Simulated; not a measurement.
## RaF2: electronic free energy of the static lattice less the lowest against volume, fitted and tested on a withheld row

The database entry behind the starting cell is an old determination (1936), so it need not match the best structure at ambient conditions.

System: RaF2, 1 Ra and 2 F in the cell, space group Fm-3m. From the study “RaF2: band edges against volume”.

Method: DFT PBEsol, scalar-relativistic, plane waves, PAW. Settings shared by all rows: cutoff 540 eV, 6×6×6 k-mesh, Gaussian occupations, smearing width 0.01 eV, PAW set dft+soft 2. A parabola through the 4 points from -2.2 to 2.0 GPa with the conduction minimum at Γ gives a gap of 6.00 eV and a slope of 58 meV/GPa at zero pressure. Semilocal functionals usually give gaps that are too small, and light masses that are too light along with them. Spin–orbit coupling is left out, which can shift and split bands of the heavier elements.

Each row is one run; the cell is scaled evenly and the fractional positions agree within 0.0002.

The table, with one value held back (times on 4 threads of Arm Neoverse V2, shared host):

| volume (Å³/atom) | electronic free energy of the static lattice less the lowest (meV/atom) | time |
| --- | --- | --- |
| 20.443 | 4.10 | 2.4 s |
| 20.981 | 0.00 | 2.4 s |
| 21.519 | 0.94 | 2.4 s |
| 22.057 | ? | 2.4 s |
| 22.595 | 15.27 | 2.5 s |

Choose a law, fit it, and give the withheld electronic free energy of the static lattice less the lowest (volume = 22.057 Å³/atom).

**Law.** Energy against volume follows the Birch–Murnaghan form, which is a polynomial in the Eulerian strain: second order (which fixes B′ at 4), a parabola in t = (V/21.519)^(−2/3) − 1. In symbols, E = c0 + c1 t + c2 t², with electronic free energy of the static lattice less the lowest in meV/atom.

**Fit.** Least squares on 4 rows gives c0 = 0.91881, c1 = -189.927 and c2 = 8079.97.

| volume (Å³/atom) | t | computed | fit | computed − fit |
| --- | --- | --- | --- | --- |
| 20.443 | 0.034789 | 4.10 | 4.090 | 0.010 |
| 20.981 | 0.017023 | 0.00 | 0.027 | -0.027 |
| 21.519 | 0 | 0.94 | 0.919 | 0.021 |
| 22.595 | -0.032005 | 15.27 | 15.274 | -0.004 |

The slope vanishes at t = 0.01175, so the minimum lies at V = 21.519 × (1 + t)^(−3/2) = 21.15 Å³/atom. There B = V d²E/dV² = (4/9)(1 + t)² (d²E/dt²) / V = 55.7 GPa.

**Prediction.** At volume = 22.057 Å³/atom, t = -0.016328, so the law predicts 6.174 meV/atom. The computed value is 6.24 meV/atom, 0.066 above the prediction. The row lies between fitted rows, so this is an interpolation.

[Hosts, paths, dates, database ids (printed as entryN), source tags and the programs' standing remarks are cut or masked in the printed files.]
